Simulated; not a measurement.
**Collinear magnetic orders of TiSe2**

Aim: find out whether TiSe2 carries moments, and which collinear order costs least.

Program: an electronic-structure code. Level of theory: PBEsol with U = 3 eV on Ti d; plane-wave spin-polarised DFT, collinear, default PAW files, self-consistent single point. Results are calculated unless marked as measured.

## (1) Starting point

It takes space group P-3m1 (No. 164, trigonal). Conventional cell: a = 3.536 Å, b = 3.536 Å, c = 6.004 Å, α = 90.00°, β = 90.00°, γ = 120.00°. Nearest to Ti lie 6 Se at 2.55 Å. Se has 3 Ti at 2.55 Å nearest. Farther neighbours and most contacts between anions are not listed.

## (2) Order 1, typed as ferro +

The density is converged from the given moments; the state reached depends on that start.

All moments start parallel, the simplest order.

The input, input.yaml:

```yaml
crystal:
  lattice:
    - [3.536, 0.0, 0.0]
    - [-1.768, 3.0622658278, 0.0]
    - [0.0, 0.0, 6.004]
  atoms:
    - { symbol: Ti, position: [0.0, 0.0, 0.0], spin: 1.0 }
    - { symbol: Se, position: [0.3333333333, 0.6666666667, 0.2552] }
    - { symbol: Se, position: [0.6666666667, 0.3333333333, 0.7448] }
magnetization:
  spin_polarized: true
kpoints:
  mp_grid: { grid: [10, 10, 6] }
hamiltonian:
  xc: pbesol
  hubbard: { sites: [{ species: Ti, l: d, u_eff: 3.0 }] }
scf:
  occupations: { method: fermi_dirac, width: 0.1 }
checkpoint:
  write: ground.run
  compress: false
  write_wavefunctions: false
  write_every: 100000
```

Command:

```bash
dft run input.yaml --threads 4 --pin off --max-ram 8192MiB --backend cpu --events-out ev --progress --plain --runs-dir out
```

Numbers of over 12 decimals in the logs are rounded to 6 here.

Log:

```text
Ti: projections on atomic orbitals take those of the free atom [Ne] 3s2 3p6 3d2 4s2, of charge +0.00 (hamiltonian.pseudopotentials.projection_atoms); the dataset's partial waves leave at most 4.1e-7 of an orbital's norm unspanned inside its sphere
Se: projections on atomic orbitals take those of the free atom [Ar] 3d10 4s2 4p4, of charge +0.00 (hamiltonian.pseudopotentials.projection_atoms); the dataset's partial waves leave at most 2.3e-6 of an orbital's norm unspanned inside its sphere
Engine: dft, aarch64-unknown-linux-gnu
Pseudopotentials: kind: paw
Pseudopotential: Ti, paw, valence charge 12, recommended cutoff 420 eV (normal), Ti.paw
Pseudopotential: Se, paw, valence charge 16, recommended cutoff 420 eV (normal), Se.paw
Functional definition: PBEsol
  exchange = pbesol_x
  correlation = pbesol_c
Crystal: 3 atoms, lattice volume = 65.012 Å³
Basis set: ecut = 420 eV, 1287 PW (Γ)
Bands: 27, of which v1, the nominal top of the filled ones, is band 22 counted from 1 (21 counted from 0)
Symmetry: 12 space group operations
Space group: P-3m1 (ITA 164), of the structure as read, at distance tolerance 4.0e-5 Å
Magnetic group: BNS 164.85 (UNI 1315), of the structure as read, at distance tolerance 4.0e-5 Å
k-points: 72 of 600
Non-local potential: Ti, projectors of the file, l = 0: 3, l = 1: 2, l = 2: 3, l = 3: 1
Non-local potential: Se, projectors of the file, l = 0: 2, l = 1: 2, l = 2: 3, l = 3: 1
PAW form: soft (Blöchl's): semilocal exchange-correlation on the pseudo side does not see the compensation charge
PAW frozen core: Ti, regenerated for the run's functional, and the local potential with it (the file was generated under x = pbe(κ = 0.804, μ = 0.219515), c = pbe(β = 0.066725))
PAW frozen core: Se, regenerated for the run's functional, and the local potential with it (the file was generated under x = pbe(κ = 0.804, μ = 0.219515), c = pbe(β = 0.066725))
PAW one-centre angular grid: Ti, 590 points (default); XC on 64 Gauss nodes
PAW one-centre angular grid: Se, 590 points (default); XC on 64 Gauss nodes
Initial density: superposition of atomic densities (chi_scale 0.1, normalization cell, long waves kept (reshape's long-wave potential 0.05 eV rms))
Starting moments: Σ|m| = 1 μB on 1 of 3 sites
Initial wavefunctions: pseudopotential atomic-orbital guess
Functional: x = pbesol(κ = 0.804, μ = 0.123457), c = pbesol(β = 0.046)
SCF iter   1: F=—  HF=-13323.579655 eV  |F-HF|=—  |Δ(HF+E_count)|=         —  Δρ=3.41e-2 (↑2.47e-2 ↓3.41e-2)  dr2=6.22e0  dr2_m=1.24e-1  M=0.394 μB ∫|m|=0.997 μB  β_m=0.30  ethr=3.10e-3  ⟨swp⟩=5.3  Hψ=14586  notcnv=0
preconditioner: auto → Kerker (q_TF=auto, 2.556 Å⁻¹)  [metal: Δε(μ)=0.011 eV  Ē_g=7.025 eV  σ=0.100 eV  W_gap=0.03  n_scr=22 (ndim 8)  ℏωp=18.4 eV  f_vac=0.014  D(μ)=1.69/eV (n_scr^D=10)]
spin=Collinear: Kerker preconditioning applied to the charge; magnetization (m = ρ↑ − ρ↓) channel mixes plain (no charge-response kernel on spin).
SCF iter   2: F=—  HF=-13323.273757 eV  |F-HF|=—  |Δ(HF+E_count)|=   3.06e-1  Δρ=2.49e-2 (↑2.49e-2 ↓2.25e-2)  dr2=2.27e0  dr2_m=1.50e-1  M=0.214 μB ∫|m|=0.806 μB  β_m=0.30  ethr=3.10e-3  ⟨swp⟩=2.0  Hψ=5601  notcnv=0
SCF iter   3: F=—  HF=-13323.020665 eV  |F-HF|=—  |Δ(HF+E_count)|=   2.53e-1  Δρ=1.93e-2 (↑1.93e-2 ↓1.55e-2)  dr2=8.85e-1  dr2_m=1.07e-1  M=0.152 μB ∫|m|=0.717 μB  β_m=0.30  ethr=3.10e-3  ⟨swp⟩=2.0  Hψ=4576  notcnv=0
SCF iter   4: F=—  HF=-13322.842944 eV  |F-HF|=—  |Δ(HF+E_count)|=   1.78e-1  Δρ=1.16e-2 (↑1.15e-2 ↓1.16e-2)  dr2=6.86e-2  dr2_m=6.99e-2  M=0.116 μB ∫|m|=0.645 μB  β_m=0.30  ethr=2.01e-3  ⟨swp⟩=2.0  Hψ=5472  notcnv=0
SCF iter   5: F=—  HF=-13322.870997 eV  |F-HF|=—  |Δ(HF+E_count)|=   2.81e-2  Δρ=9.59e-3 (↑8.44e-3 ↓9.59e-3)  dr2=3.93e-2  dr2_m=4.38e-2  M=0.104 μB ∫|m|=0.594 μB  β_m=0.30  ethr=1.56e-4  ⟨swp⟩=1.7  Hψ=4766  notcnv=0
SCF iter   6: F=—  HF=-13322.886320 eV  |F-HF|=—  |Δ(HF+E_count)|=   1.53e-2  Δρ=7.38e-3 (↑6.80e-3 ↓7.38e-3)  dr2=5.20e-3  dr2_m=2.88e-2  M=0.094 μB ∫|m|=0.543 μB  β_m=0.30  ethr=8.93e-5  ⟨swp⟩=2.0  Hψ=5845  notcnv=0
SCF iter   7: F=—  HF=-13322.900323 eV  |F-HF|=—  |Δ(HF+E_count)|=   1.40e-2  Δρ=6.15e-3 (↑6.15e-3 ↓5.80e-3)  dr2=1.24e-3  dr2_m=2.07e-2  M=0.080 μB ∫|m|=0.492 μB  β_m=0.30  ethr=1.18e-5  ⟨swp⟩=1.4  Hψ=4391  notcnv=0
SCF iter   8: F=—  HF=-13322.910975 eV  |F-HF|=—  |Δ(HF+E_count)|=   1.07e-2  Δρ=5.03e-3 (↑4.87e-3 ↓5.03e-3)  dr2=2.29e-4  dr2_m=1.45e-2  M=0.071 μB ∫|m|=0.449 μB  β_m=0.30  ethr=2.82e-6  ⟨swp⟩=2.0  Hψ=7848  notcnv=0
SCF iter   9: F=—  HF=-13322.918044 eV  |F-HF|=—  |Δ(HF+E_count)|=   7.07e-3  Δρ=4.47e-3 (↑4.47e-3 ↓4.02e-3)  dr2=5.26e-4  dr2_m=1.07e-2  M=0.063 μB ∫|m|=0.407 μB  β_m=0.30  ethr=5.21e-7  ⟨swp⟩=2.0  Hψ=7046  notcnv=0
SCF iter  10: F=—  HF=-13322.923058 eV  |F-HF|=—  |Δ(HF+E_count)|=   5.01e-3  Δρ=3.70e-3 (↑3.70e-3 ↓3.50e-3)  dr2=1.18e-4  dr2_m=7.69e-3  M=0.058 μB ∫|m|=0.372 μB  β_m=0.30  ethr=5.21e-7  ⟨swp⟩=2.0  Hψ=7047  notcnv=0
[...]
spin-set hold released at iteration 10 (site moments contracting): the magnetisation degrees of freedom join the quasi-Newton model from the next iteration; the mixer history was flushed
[...]
SCF iter  13: F=—  HF=-13322.938852 eV  |F-HF|=—  |Δ(HF+E_count)|=   3.62e-3  Δρ=6.28e-4 (↑6.28e-4 ↓3.30e-4)  dr2=1.15e-4  dr2_m=1.32e-4  M=0.015 μB ∫|m|=0.083 μB  β_m=0.83  ethr=9.83e-8  ⟨swp⟩=3.0  Hψ=8275  notcnv=0
SCF iter  14: F=—  HF=-13322.939393 eV  |F-HF|=—  |Δ(HF+E_count)|=   5.41e-4  Δρ=3.56e-4 (↑1.21e-4 ↓3.56e-4)  dr2=1.22e-4  dr2_m=2.27e-5  M=0.008 μB ∫|m|=0.036 μB  β_m=0.92  ethr=9.83e-8  ⟨swp⟩=2.4  Hψ=7515  notcnv=0
SCF iter  15: F=—  HF=-13322.939526 eV  |F-HF|=—  |Δ(HF+E_count)|=   1.34e-4  Δρ=1.15e-4 (↑8.00e-5 ↓1.15e-4)  dr2=1.87e-5  dr2_m=8.56e-7  M=0.001 μB ∫|m|=0.002 μB  β_m=0.94  ethr=9.83e-8  ⟨swp⟩=2.1  Hψ=7230  notcnv=0
SCF iter  16: F=—  HF=-13322.939528 eV  |F-HF|=—  |Δ(HF+E_count)|=   2.01e-6  Δρ=3.15e-5 (↑1.90e-5 ↓3.15e-5)  dr2=6.98e-7  dr2_m=1.74e-7  M=0.000 μB ∫|m|=0.001 μB  β_m=0.85  ethr=4.25e-8  ⟨swp⟩=2.0  Hψ=6924  notcnv=0
SCF iter  17: F=—  HF=-13322.939527 eV  |F-HF|=—  |Δ(HF+E_count)|=   8.85e-7  Δρ=1.59e-5 (↑9.51e-6 ↓1.59e-5)  dr2=2.42e-7  dr2_m=6.61e-8  M=0.000 μB ∫|m|=0.002 μB  β_m=0.93  ethr=1.59e-9  ⟨swp⟩=2.0  Hψ=6924  notcnv=0
iter 18 did not close the SCF: its close was put off for a magnetic moment that had not settled (scf_convergence_deferred on its scf_iter line)
SCF iter  18: F=-13322.939528 eV  HF=-13322.939528 eV  |F-HF|=1.20e-9  |Δ(HF+E_count)|=   4.79e-7  Δρ=3.80e-6 (↑3.80e-6 ↓2.40e-6)  dr2=1.96e-8  dr2_m=2.69e-9  M=0.000 μB ∫|m|=0.000 μB  β_m=0.96  ethr=2.27e-10  ⟨swp⟩=3.0  Hψ=8394  notcnv=0
iter 19 did not close the SCF: its close was put off for a magnetic moment that had not settled (scf_convergence_deferred on its scf_iter line)
SCF iter  19: F=-13322.939528 eV  HF=-13322.939528 eV  |F-HF|=9.33e-9  |Δ(HF+E_count)|=   2.12e-8  Δρ=1.86e-6 (↑1.39e-6 ↓1.86e-6)  dr2=1.17e-8  dr2_m=9.22e-11  M=0.000 μB ∫|m|=0.000 μB  β_m=0.98  ethr=4.45e-11  ⟨swp⟩=1.0  Hψ=11660  notcnv=0
SCF iter  20: F=-13322.939528 eV  HF=-13322.939528 eV  |F-HF|=1.56e-10  |Δ(HF+E_count)|=  3.24e-10  Δρ=2.75e-7 (↑2.75e-7 ↓2.42e-7)  dr2=2.02e-10  dr2_m=7.47e-12  M=0.000 μB ∫|m|=0.000 μB  ethr=2.66e-11  ⟨swp⟩=1.0  Hψ=8372  notcnv=0
SCF 1 converged in 20 iterations: F = -13322.939528 eV  dr2 = 2.02e-10
  greatest PAW one-centre occupation: 1.000 electrons in one spin orbital (limit 2), on the Se atom at site 2 (counted from 0), in its partial waves of l = 2
WARN: the starting moments were not kept: the SCF closed with an absolute magnetisation of 7.4e-6 μB, where they sum to 1 μB in size (1 site). That is at most 0.1 of that sum. Measured as dr2_m measures the in/out step, that magnetisation stands 1.1e-11 eV from none, at or under the dr2_threshold of 1.0e-7 eV: it is no larger than a step whose dr2_m would equal this threshold. The system may hold no moment; this SCF  [...]
SCF converged after 20 iterations
Magnetization: 0.0000 μB (22.0000 up, 22.0000 down)
Absolute magnetization: 0.0000 μB (∫|ρ↑−ρ↓|, with the PAW one-centre terms)
Spin contamination: 0.0000 ħ² per cell (⟨S²⟩ above its minimum at these occupations)
Per-site moments (μB) at R_I (Å): [(2.346271486595856e-6, 1.052923), (-3.603324422473565e-7, 1.052923), (-3.603324422629194e-7, 1.052923)]
Free energy (F): -13322.939528 eV
Harris-Foulkes:  -13322.939528 eV  (|F-HF|=1.56e-10)
Internal energy: -13322.920345 eV  (E = F + TS)
E sigma→0 (E₀):  -13322.929936 eV
Entropy (-TS):   -0.019183 eV (-6.394 meV/atom)
Fermi energy:    9.859954 eV
--- Per-component energies (eV) ---
  E_band       = -926.316485
  E_kinetic    = 508.916204
  E_local      = -5781.813118  (includes V_loc(G=0)·N_el)
  E_nonlocal   = -1178.887529
  E_hartree    = 2787.272323
  E_xc         = -304.621789
  E_vxc        = -319.302290  (∫ρ·V_xc dr)
  E_hubbard    = 2.677704  (on-site DFT+U / exact-exchange correction)
  E_vhub       = 1.425488  (the Hubbard potential's part of the band-sum identity)
  E_paw        = -4755.972517  (= ΣΔE_a)
  E_vpaw       = 268.801035  (= ΣTr[D̂ρ^β])
  E_aug_tail   = -0.001091  (compensation charges beyond the density's cutoff)
  E_ewald      = -4602.646816
  E_core_change = 2.156285  (= ΣΔE_core)
  E_smearing   = -0.019183  (= −TS)
  E_closure    = -0.000000  (closes the sum)
  Σ components = -13322.939528   (vs F -13322.939528, Δ=0.00e0)
Occupation matrices written to <dir>
```

Elapsed: 8.3 s, on 4 threads of Arm Neoverse V1, shared host; peak memory 0.54 GiB.

Reading the cycles: dr2 is the Hartree energy of the density residual (eV), the measure of convergence; HF is the Harris–Foulkes estimate of the energy, which meets the free energy F at convergence.

The site moment vanishes on all atoms.

The run ends non-magnetic by the rule used here (no moment over 0.15 μB; the largest is 0.000).

## (3) Start 2: antiferro q=(0,1/2,1/2) +−

Wavevectors q are in fractions of the reciprocal vectors of the first cell as typed.

Opposed moments come next.

The cell is doubled to 6 atoms to hold this order.

input.yaml, the sections that differ from step 2:

```yaml
crystal:
  lattice:
    - [3.536, 0.0, 0.0]
    - [-3.536, 6.1245316556, 0.0]
    - [-1.768, 3.0622658278, 6.004]
  atoms:
    - { symbol: Ti, position: [0.0, 0.0, 0.0], spin: 1.0 }
    - { symbol: Ti, position: [0.0, 0.5, 0.0], spin: -1.0 }
    - { symbol: Se, position: [0.3333333333, 0.2057333334, 0.2552] }
    - { symbol: Se, position: [0.3333333333, 0.7057333334, 0.2552] }
    - { symbol: Se, position: [0.6666666667, 0.7942666666, 0.7448] }
    - { symbol: Se, position: [0.6666666667, 0.2942666666, 0.7448] }
kpoints:
  mp_grid: { grid: [10, 5, 10] }
# magnetization, hamiltonian, scf, checkpoint: as in step 2
```

Log:

```text
[...]
Crystal: 6 atoms, lattice volume = 130.025 Å³
Basis set: ecut = 420 eV, 2563 PW (Γ)
Bands: 54, of which v1, the nominal top of the filled ones, is band 44 counted from 1 (43 counted from 0)
Symmetry: 4 space group operations
[...]
k-points: 141 of 500
[...]
Starting moments: Σ|m| = 2 μB on 2 of 6 sites
Starting magnetic order: antiferromagnet; a translation exchanges its spin sublattices: spin-degenerate at every k-point
[...]
SCF iter   1: F=—  HF=-26647.176348 eV  |F-HF|=—  |Δ(HF+E_count)|=         —  Δρ=2.90e-2 (↑2.90e-2 ↓2.90e-2)  dr2=1.24e1  dr2_m=1.96e-1  M=0.000 μB ∫|m|=1.723 μB  β_m=0.30  ethr=3.10e-3  ⟨swp⟩=5.7  Hψ=26721  notcnv=0
[...]
SCF iter  20: F=-26645.878673 eV  HF=-26645.878673 eV  |F-HF|=2.55e-11  |Δ(HF+E_count)|=  5.71e-10  Δρ=2.36e-7 (↑2.36e-7 ↓2.36e-7)  dr2=2.33e-10  dr2_m=2.21e-11  M=0.000 μB ∫|m|=0.000 μB  ethr=6.60e-12  ⟨swp⟩=1.0  Hψ=19155  notcnv=0
SCF 1 converged in 20 iterations: F = -26645.878673 eV  dr2 = 2.33e-10
[...]
SCF converged after 20 iterations
Magnetization: 0.0000 μB (44.0000 up, 44.0000 down)
Absolute magnetization: 0.0000 μB (∫|ρ↑−ρ↓|, with the PAW one-centre terms)
[...]
Per-site moments (μB) at R_I (Å): [(1.5895990848912104e-6, 1.052923), (-1.5895990848912104e-6, 1.052923), (2.900383834555584e-7, 1.052923), (-2.900383834555584e-7, 1.052923), (2.900383833631978e-7, 1.052923), (-2.900383833631979e-7, 1.052923)]
Free energy (F): -26645.878673 eV
[...]
Internal energy: -26645.841057 eV  (E = F + TS)
E sigma→0 (E₀):  -26645.859865 eV
Entropy (-TS):   -0.037616 eV (-6.269 meV/atom)
Fermi energy:    9.855436 eV
[...]
--- Band table (eV; the first three rows and the last of 282) ---
  k-point 0 ↑: bands = [... 40 lower, 8.6033, 9.8373, 9.8631, 10.1156, 10.1156, 10.3970, 10.3970, 10.6769, ... 6 higher]
  k-point 1 ↑: bands = [... 40 lower, 8.5682, 9.5202, 9.8960, 10.0930, 10.0930, 10.3973, 10.3973, 10.8209, ... 6 higher]
  k-point 2 ↑: bands = [... 40 lower, 8.4753, 8.8779, 9.9604, 10.0364, 10.0364, 10.3967, 10.3967, 11.0026, ... 6 higher]
  k-point 140 ↓: bands = [... 40 lower, 7.1661, 7.2946, 7.6559, 7.9661, 10.7503, 10.8977, 11.1044, 11.4073, ... 6 higher]
Occupation matrices written to <dir>
```

The job ended after 89 s (4 threads; peak memory 2.3 GiB; 5.8 min of CPU time).

The site moment vanishes on all atoms.

The run ends non-magnetic by the rule used here (no moment over 0.15 μB; the largest is 0.000), 0.0639 meV an atom above the first run in free energy.

## (4) Results

```yaml
lowest_state_found: non-magnetic
starts_that_kept_a_moment: 0 of 2
```

In words: None of the 2 starts keeps a moment, so these runs find no magnetism at this level; orders in larger cells may still exist. The runs' energies spread over 0.064 meV an atom.

Caveats: The k meshes of the cells are not all equivalent, which blurs small differences. Only free energies at a smearing of 0.1 eV are compared; with states at the Fermi level the differences shift at zero width. Only the starts of this study were tried; further patterns, canted and longer-period orders are not in the ranking. The cell is a database entry; whether it is the phase that this substance takes at low temperature was not checked, so the results belong to this structure alone. This state has no gap, for one spin at least. Whether the real crystal is a metal was not checked: correlation or a distortion that this level or cell lacks can open a gap in such compounds, and a U can create order in a metal.

[Logs and program files are shortened in this print: banners, set-up blocks, solver, clock and traceback lines can be left out without a mark of their own.]

[Logs are printed without paths, hosts, clocks, repeated set-up lines and the standing remarks that a program may print on its own settings, such as how far it seeks lower states.]

[Hosts, paths, dates, database ids (printed as entryN), source tags and the programs' standing remarks are cut or masked in the printed files.]

[Where a cell is said to come from a database of computed structures, the database is the Materials Project.]
